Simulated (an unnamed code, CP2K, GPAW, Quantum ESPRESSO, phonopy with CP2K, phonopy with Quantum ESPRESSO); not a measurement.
The system is Li2O, space group Fm-3m.

```
Li O
1.0
     1.58879    0.91729    2.59455
    -1.58879    0.91729    2.59455
     0.00000   -1.83458    2.59455
Li O
2 1
Direct
  0.25000 0.25000 0.25000
  0.75000 0.75000 0.75000
  0.00000 0.00000 0.00000
```

Method: DFT LDA, scalar-relativistic, plane waves, PAW (unnamed code). Settings: cutoff 420 eV, 8×8×8 k-mesh, fixed occupations.

Question: Give the Born charge (rows field, columns displacement) at this level of theory.

Neutrality makes the Born charges add up to zero. The most electronegative element, O, alone carries negative charge. Symmetry leaves 2 kinds of site among the 3 atoms, and equivalent atoms share their principal values. Mean Born charge (rows field, columns displacement): Li1 0.89, O3 -1.77 e.

Born charge (rows field, columns displacement) (e), principal values of the symmetric part by kind of site:

```tsv
atom	atoms with these values	low	middle	high	mean
Li1	2	0.89	0.89	0.89	0.89
O3	1	-1.77	-1.77	-1.77	-1.77
```

In full for Li1:

```
0.89 0.00 0.00
0.00 0.89 0.00
0.00 0.00 0.89
```

Measured cost: 4.6 s on 4 threads of Intel Xeon Platinum 8488C (Sapphire Rapids), shared host (unnamed code, DFPT phonons, LDA, Li2O, 3 atoms, k-mesh 8×8×8, cutoff 420 eV).

[Host names and launcher messages were left out of these logs when they were recorded.]

[Logs are printed without paths, hosts, clocks, repeated set-up lines and the standing remarks that a program may print on its own settings, such as how far it seeks lower states.]

[Hosts, paths, dates, database ids (printed as entryN), source tags and the programs' standing remarks are cut or masked in the printed files.]

[This study's Quantum ESPRESSO runs used version 7.5.]
